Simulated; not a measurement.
# La_Li (+2) in a 64-atom cell of LiLaO2 (P2_1/c)

How does the lattice of LiLaO2 (P2_1/c) respond to La_Li at charge +2, and which states lie at the filling edge? The model is a cell of 64 host atoms with 1 Li taken out and 1 La put in.

Main program and level: unnamed code; plane-wave PAW DFT, PBEsol; relaxation and single points of a defect supercell at fixed charge in a uniform background.

Report form: the programs' logs are mostly left out.

### Step 1. Starting point

The cell holds 64 atoms: 15 Li, 17 La and 32 O. Cell: a = 10.981 Å, b = 9.563 Å, c = 10.981 Å, α = 111.2°, β = 111.8°, γ = 111.1°. It derives from LiLaO2 (space group P2_1/c). Nearest the centre at fractional (0.664, 0.676, 0.653): La12 at 0.00 Å, O52 at 1.91 Å, O56 at 1.99 Å, O44 at 2.13 Å, O40 at 2.13 Å, La32 at 2.75 Å, O57 at 2.87 Å, La28 at 2.95 Å. The cell carries charge +2.

Known beforehand: the electronic dielectric constant, (4.50, 4.58, 4.51), and the static one, principal values (19.87, 20.07, 24.42), from a response run on this crystal (DFPT, PBEsol) at that run's own cell.

The cell's shortest repeat is 9.6 Å.

### Step 2. Geometry, PBEsol

Each atom starts 0.05 Å or so off its site in a random direction. Forces are taken at one point at (¼, ¼, ¼). The cell holds 2 electrons fewer than the neutral one, with a uniform background that keeps it neutral on the whole.

Input file qp2.relax/input.yaml:

```yaml
crystal:
  lattice:
    - [-7.10172383, 6.15869257, 5.67639954]
    - [4.55785073, -6.15869257, 5.72242795]
    - [7.10172383, 6.15869257, -5.67639954]
  atoms:
    - { symbol: Li, position: [0.33570452, 0.3238903, 0.34722589] }
    - { symbol: Li, position: [0.33570452, 0.8238903, 0.84722589] }
    - { symbol: Li, position: [0.83570452, 0.3238903, 0.84722589] }
    - { symbol: Li, position: [0.83570452, 0.8238903, 0.34722589] }
    - { symbol: Li, position: [0.02333559, 0.4261097, 0.26181421] }
    - { symbol: Li, position: [0.02333559, 0.9261097, 0.76181421] }
    - { symbol: Li, position: [0.52333559, 0.4261097, 0.76181421] }
    - { symbol: Li, position: [0.52333559, 0.9261097, 0.26181421] }
    - { symbol: Li, position: [0.16429548, 0.1761097, 0.65277411] }
    - { symbol: Li, position: [0.16429548, 0.6761097, 0.15277411] }
    - { symbol: Li, position: [0.66429548, 0.1761097, 0.15277411] }
    - { symbol: La, position: [0.66429548, 0.6761097, 0.65277411] }
    - { symbol: Li, position: [0.47666441, 0.0738903, 0.73818579] }
    - { symbol: Li, position: [0.47666441, 0.5738903, 0.23818579] }
    - { symbol: Li, position: [0.97666441, 0.0738903, 0.23818579] }
    - { symbol: Li, position: [0.97666441, 0.5738903, 0.73818579] }
    - { symbol: La, position: [0.31346854, 0.49787746, 0.61403179] }
    - { symbol: La, position: [0.31346854, 0.99787746, 0.11403179] }
    - { symbol: La, position: [0.81346854, 0.49787746, 0.11403179] }
    - { symbol: La, position: [0.81346854, 0.99787746, 0.61403179] }
    - { symbol: La, position: [0.11615433, 0.25212254, 0.06559107] }
    - { symbol: La, position: [0.11615433, 0.75212254, 0.56559107] }
    - { symbol: La, position: [0.61615433, 0.25212254, 0.56559107] }
    - { symbol: La, position: [0.61615433, 0.75212254, 0.06559107] }
    - { symbol: La, position: [0.18653146, 0.00212254, 0.38596821] }
    - { symbol: La, position: [0.18653146, 0.50212254, 0.88596821] }
    - { symbol: La, position: [0.68653146, 0.00212254, 0.88596821] }
    - { symbol: La, position: [0.68653146, 0.50212254, 0.38596821] }
    - { symbol: La, position: [0.38384567, 0.24787746, 0.93440893] }
    - { symbol: La, position: [0.38384567, 0.74787746, 0.43440893] }
    - { symbol: La, position: [0.88384567, 0.24787746, 0.43440893] }
    - { symbol: La, position: [0.88384567, 0.74787746, 0.93440893] }
    - { symbol: O, position: [0.12729314, 0.05250471, 0.16469353] }
    - { symbol: O, position: [0.12729314, 0.55250471, 0.66469353] }
    - { symbol: O, position: [0.62729314, 0.05250471, 0.66469353] }
    - { symbol: O, position: [0.62729314, 0.55250471, 0.16469353] }
    - { symbol: O, position: [0.11218881, 0.19749529, 0.82478842] }
    - { symbol: O, position: [0.11218881, 0.69749529, 0.32478842] }
    - { symbol: O, position: [0.61218881, 0.19749529, 0.32478842] }
    - { symbol: O, position: [0.61218881, 0.69749529, 0.82478842] }
    - { symbol: O, position: [0.37270686, 0.44749529, 0.83530647] }
    - { symbol: O, position: [0.37270686, 0.94749529, 0.33530647] }
    - { symbol: O, position: [0.87270686, 0.44749529, 0.33530647] }
    - { symbol: O, position: [0.87270686, 0.94749529, 0.83530647] }
    - { symbol: O, position: [0.38781119, 0.30250471, 0.17521158] }
    - { symbol: O, position: [0.38781119, 0.80250471, 0.67521158] }
    - { symbol: O, position: [0.88781119, 0.30250471, 0.67521158] }
    - { symbol: O, position: [0.88781119, 0.80250471, 0.17521158] }
    - { symbol: O, position: [0.08328271, 0.18499896, 0.47130777] }
    - { symbol: O, position: [0.08328271, 0.68499896, 0.97130777] }
    - { symbol: O, position: [0.58328271, 0.18499896, 0.97130777] }
    - { symbol: O, position: [0.58328271, 0.68499896, 0.47130777] }
    - { symbol: O, position: [0.28630881, 0.06500104, 0.64828375] }
    - { symbol: O, position: [0.28630881, 0.56500104, 0.14828375] }
    - { symbol: O, position: [0.78630881, 0.06500104, 0.14828375] }
    - { symbol: O, position: [0.78630881, 0.56500104, 0.64828375] }
    - { symbol: O, position: [0.41671729, 0.31500104, 0.52869223] }
    - { symbol: O, position: [0.41671729, 0.81500104, 0.02869223] }
    - { symbol: O, position: [0.91671729, 0.31500104, 0.02869223] }
    - { symbol: O, position: [0.91671729, 0.81500104, 0.52869223] }
    - { symbol: O, position: [0.21369119, 0.43499896, 0.35171625] }
    - { symbol: O, position: [0.21369119, 0.93499896, 0.85171625] }
    - { symbol: O, position: [0.71369119, 0.43499896, 0.85171625] }
    - { symbol: O, position: [0.71369119, 0.93499896, 0.35171625] }
  host:
    repeats: [1, 1, 1]
    atoms:
      - { symbol: Li, position: [0.33570452, 0.3238903, 0.34722589] }
      - { symbol: Li, position: [0.33570452, 0.8238903, 0.84722589] }
      # ... 62 more atoms of the perfect host
total_charge: 2
basis:
  ecutwfc: 420
  xc_grid: 2
hamiltonian:
  xc: pbesol
kpoints:
  mp_grid: { grid: [1, 1, 1], shift: [0.25, 0.25, 0.25] }
scf:
  occupations: { method: fixed }
  max_iter: 100
output:
  forces: true
  charged_corrections:
    epsilon: [4.5, 4.58, 4.51]
    static_epsilon: [[20.94, 0.0, 1.74], [0.0, 19.87, 0.0], [1.74, 0.0, 23.55]]
    defect_position: [0.664295, 0.67611, 0.652774]
relax:
  f_tol: 0.02
  max_steps: 80
  random_displacement: { amplitude: 0.05, seed: 1379 }
checkpoint:
  write: "../qp2.relax.run"
  compress: false
  write_wavefunctions: true
  write_every: 100000
```

Launch:

```bash
dft run input.yaml --threads 4 --pin off --max-ram 7536MiB --backend cpu --events-out ev --progress --plain --runs-dir out
```

Elapsed: 2 min, on 4 threads of Arm Neoverse V1, shared host; peak memory 1.6 GiB.

Step by step:

| step | energy less that of the first step (eV) | largest force component (eV/Å) |
| --- | --- | --- |
| 1 | 0.0000 | 8.7384 |
| 2 | -3.6071 | 2.9693 |
| 3 | -4.4781 | 0.4404 |
| 4 | -4.5487 | 0.3762 |
| 5 | -4.6650 | 0.1258 |
| 6 | -4.6792 | 0.0603 |
| 7 | -4.6911 | 0.0551 |
| 8 | -4.7018 | 0.0932 |
| 9 | -4.7101 | 0.0482 |
| 10 | -4.7137 | 0.0164 |
| 11 | -4.7137 | 0.0164 |

The atoms that moved most (Å, from the sites as typed, ahead of the random displacement, the mean shift of all atoms taken out):

| atom | dx | dy | dz | length |
| --- | --- | --- | --- | --- |
| Li11 | -0.169 | -0.026 | -0.553 | 0.579 |
| Li7 | -0.114 | 0.051 | -0.419 | 0.437 |
| La12 | -0.101 | -0.190 | -0.377 | 0.434 |
| O52 | -0.077 | -0.229 | 0.239 | 0.340 |
| La28 | -0.263 | -0.032 | 0.093 | 0.280 |
| Li1 | -0.017 | -0.071 | -0.248 | 0.258 |
| O40 | 0.196 | -0.037 | -0.022 | 0.201 |
| La17 | 0.149 | -0.057 | -0.087 | 0.182 |

The largest force component ends at 0.0164 eV/Å, within the tolerance of 0.02 eV/Å. The energy fell by 4.71 eV, counted from the randomly displaced start.

Neighbours of La12 at the end:

| atom | distance (Å) |
| --- | --- |
| O52 | 2.209 |
| O56 | 2.232 |
| O40 | 2.270 |
| O57 | 2.396 |
| O44 | 2.478 |
| Li1 | 2.920 |
| La32 | 3.147 |
| La17 | 3.218 |
| La28 | 3.220 |

### Step 3. Single point

Defect states can disperse in a cell of this size, so the energy is taken again at a 2×2×2 shifted mesh, on the relaxed structure. This run also reports how far each state near the gap is spread.

The sampling is now a 2×2×2 shifted mesh.

Input file qp2.point/input.yaml:

```yaml
crystal:
  checkpoint: "../qp2.relax.run"
  host: checkpoint
total_charge: 2
basis:
  ecutwfc: 420
  xc_grid: 2
hamiltonian:
  xc: pbesol
kpoints:
  mp_grid: { grid: [2, 2, 2], shift: [0.5, 0.5, 0.5] }
scf:
  occupations: { method: fermi_dirac, width: 0.01 }
  max_iter: 100
output:
  forces: true
  eigenvalues: true
  charged_corrections:
    epsilon: [4.5, 4.58, 4.51]
    static_epsilon: [[20.94, 0.0, 1.74], [0.0, 19.87, 0.0], [1.74, 0.0, 23.55]]
    defect_position: [0.664295, 0.67611, 0.652774]
  eigenstates: { localisation: true }
  populations: true
checkpoint:
  read: "../qp2.relax.run"
  write: "../qp2.point.run"
  compress: false
  write_wavefunctions: false
  write_every: 100000
```

Elapsed: 78 s, on 4 threads; peak memory 4.3 GiB; 5 min of CPU time.

Under PBEsol at a 2×2×2 shifted mesh the largest force component on this structure is 0.02 eV/Å.

States next to the filling edge at the first k-point, on the run's own zero (eigenstates.tsv). The participation number counts the atoms that a state is spread over, of 64; bands count from 0.

| spin | band | energy (eV) | occupation | participation | largest share on | share |
| --- | --- | --- | --- | --- | --- | --- |
| both | 205 | 8.841 | 2.00 | 33.1 | O62 | 0.06 |
| both | 206 | 8.857 | 2.00 | 33.0 | O61 | 0.06 |
| both | 207 | 8.890 | 2.00 | 23.8 | O64 | 0.09 |
| both | 208 | 8.951 | 2.00 | 33.0 | O51 | 0.06 |
| both | 209 | 8.969 | 2.00 | 26.6 | O35 | 0.09 |
| both | 210 | 9.056 | 2.00 | 26.8 | O64 | 0.09 |
| both | 211 | 12.798 | 0.00 | 13.6 | La12 | 0.22 |
| both | 212 | 12.949 | 0.00 | 12.9 | La32 | 0.20 |
| both | 213 | 13.100 | 0.00 | 19.9 | La12 | 0.14 |
| both | 214 | 13.134 | 0.00 | 22.2 | La12 | 0.13 |
| both | 215 | 13.223 | 0.00 | 38.1 | La28 | 0.06 |

Under PBEsol at the first k-point of a 2×2×2 shifted mesh, the highest filled state is spread over 27 of 64 atoms, and the lowest empty one, 3.74 eV above it, is spread over 14 of 64 atoms.

Löwdin populations of the atoms near the centre, and their excess over far atoms of the same element, which can also hold differences between inequivalent host sites (the log counts sites from 0):

| atom | distance from the centre (Å) | electrons | excess |
| --- | --- | --- | --- |
| La12 | 0.43 | 10.348 | 0.146 |
| O44 | 2.06 | 6.603 | -0.064 |
| O56 | 2.12 | 6.592 | -0.074 |
| O52 | 2.22 | 6.559 | -0.108 |
| O40 | 2.29 | 6.488 | -0.179 |
| O57 | 2.78 | 6.680 | 0.013 |
| La32 | 2.91 | 10.166 | -0.037 |
| Li6 | 3.18 | 2.253 | 0.002 |

### Step 4. One more run at this charge

A result that moves with a numerical setting isn't converged in it, so settings are changed against the first run's last step.

Input file qp2.try0/input.yaml:

```yaml
crystal:
  lattice:
    - [-7.10172383, 6.15869257, 5.67639954]
    - [4.55785073, -6.15869257, 5.72242795]
    - [7.10172383, 6.15869257, -5.67639954]
  atoms:
    - { symbol: Li, position: [0.30824574, 0.29612077, 0.33516967] }
    - { symbol: Li, position: [0.33529903, 0.82909125, 0.8479591] }
[... 3 atom lines left out ...]
    - { symbol: Li, position: [0.01949643, 0.92236484, 0.760565] }
[... 5 atom lines left out ...]
    - { symbol: La, position: [0.61590343, 0.62738457, 0.62142603] }
[... 7 atom lines left out ...]
    - { symbol: La, position: [0.82232212, 1.00899422, 0.61249216] }
[... 6 atom lines left out ...]
    - { symbol: La, position: [0.69297986, 0.01923244, 0.89985957] }
    - { symbol: La, position: [0.69222169, 0.48979562, 0.36255994] }
[... 3 atom lines left out ...]
    - { symbol: La, position: [0.89535929, 0.75264612, 0.95057357] }
[... 7 atom lines left out ...]
    - { symbol: O, position: [0.60721442, 0.71206928, 0.8380923] }
[... 3 atom lines left out ...]
    - { symbol: O, position: [0.86736481, 0.93670523, 0.83063266] }
[... 7 atom lines left out ...]
    - { symbol: O, position: [0.58565933, 0.70406061, 0.45054099] }
[... 3 atom lines left out ...]
    - { symbol: O, position: [0.79074788, 0.55550209, 0.63708035] }
    - { symbol: O, position: [0.42679863, 0.32509117, 0.5320027] }
[... 6 atom lines left out ...]
    - { symbol: O, position: [0.719719, 0.94402298, 0.3519238] }
  host:
    repeats: [1, 1, 1]
    atoms:
      - { symbol: Li, position: [0.33570452, 0.3238903, 0.34722589] }
      - { symbol: Li, position: [0.33570452, 0.8238903, 0.84722589] }
      # ... 62 more atoms of the perfect host
total_charge: 2
basis:
  ecutwfc: 420
  xc_grid: 2
hamiltonian:
  xc: pbesol
kpoints:
  mp_grid: { grid: [1, 1, 1], shift: [0.0, 0.0, 0.0] }
scf:
  occupations: { method: fixed }
  algorithm: direct_min
  max_iter: 100
output:
  forces: true
  eigenvalues: true
  charged_corrections:
    epsilon: [4.5, 4.58, 4.51]
    static_epsilon: [[20.94, 0.0, 1.74], [0.0, 19.87, 0.0], [1.74, 0.0, 23.55]]
    defect_position: [0.664295, 0.67611, 0.652774]
```

The job ended after 43 s (4 threads; peak memory 1.2 GiB; 2.6 min of CPU time).

The change under test: scf.algorithm = "direct_min" and kpoints.mp_grid.shift = [0.0, 0.0, 0.0] (was [0.25, 0.25, 0.25]). Keys that steer the run, such as step limits, occupations and the start, can differ too, as the input shows.

The energy moves by 0.158 eV against the sound run on this structure.

### Step 5. Summary of results

* charge: +2
* total moment: none, the run has no spin polarisation
* energy gained in the first finished relaxation of this state as set up: 4.71 eV, from the randomly displaced start
* largest displacement from the ideal sites: 0.58 Å
* neighbours of La12: O 2.21, O 2.23, O 2.27, O 2.40, O 2.48, Li 2.92 Å
* move of La12 off its site: 0.43 Å
* highest filled state at the first k-point: spread over 27 of 64 atoms
* lowest empty state at the first k-point: 3.74 eV above it, spread over 14 of 64 atoms

In words: At charge +2 the cell relaxes by 4.71 eV from its start (a figure that depends in part on that start) in its first finished relaxation; after the last one (PBEsol) atoms stand up to 0.58 Å from the ideal sites; at the first k-point the highest filled state is spread over 27 of 64 atoms and the lowest empty one lies 3.74 eV above it. The energy fell by 4.714 eV from the randomly displaced start; against the sites as typed, Li11 ends farthest off, by 0.58 Å, once the mean shift is taken out. Limits: PBEsol makes the gap too small and tends to spread out bound carriers; spin–orbit coupling, which can matter with heavy atoms, is left out.

[Logs are printed without paths, hosts, clocks, repeated set-up lines and the standing remarks that a program may print on its own settings, such as how far it seeks lower states.]

[Hosts, paths, dates, database ids (printed as entryN), source tags and the programs' standing remarks are cut or masked in the printed files.]

[A defect's name tells the site on which it was built; relaxed atoms can leave that site.]

[For some hosts the program warned that the k-mesh of the response run may be too coarse for force constants and the static dielectric constant; such warnings are not shown here.]
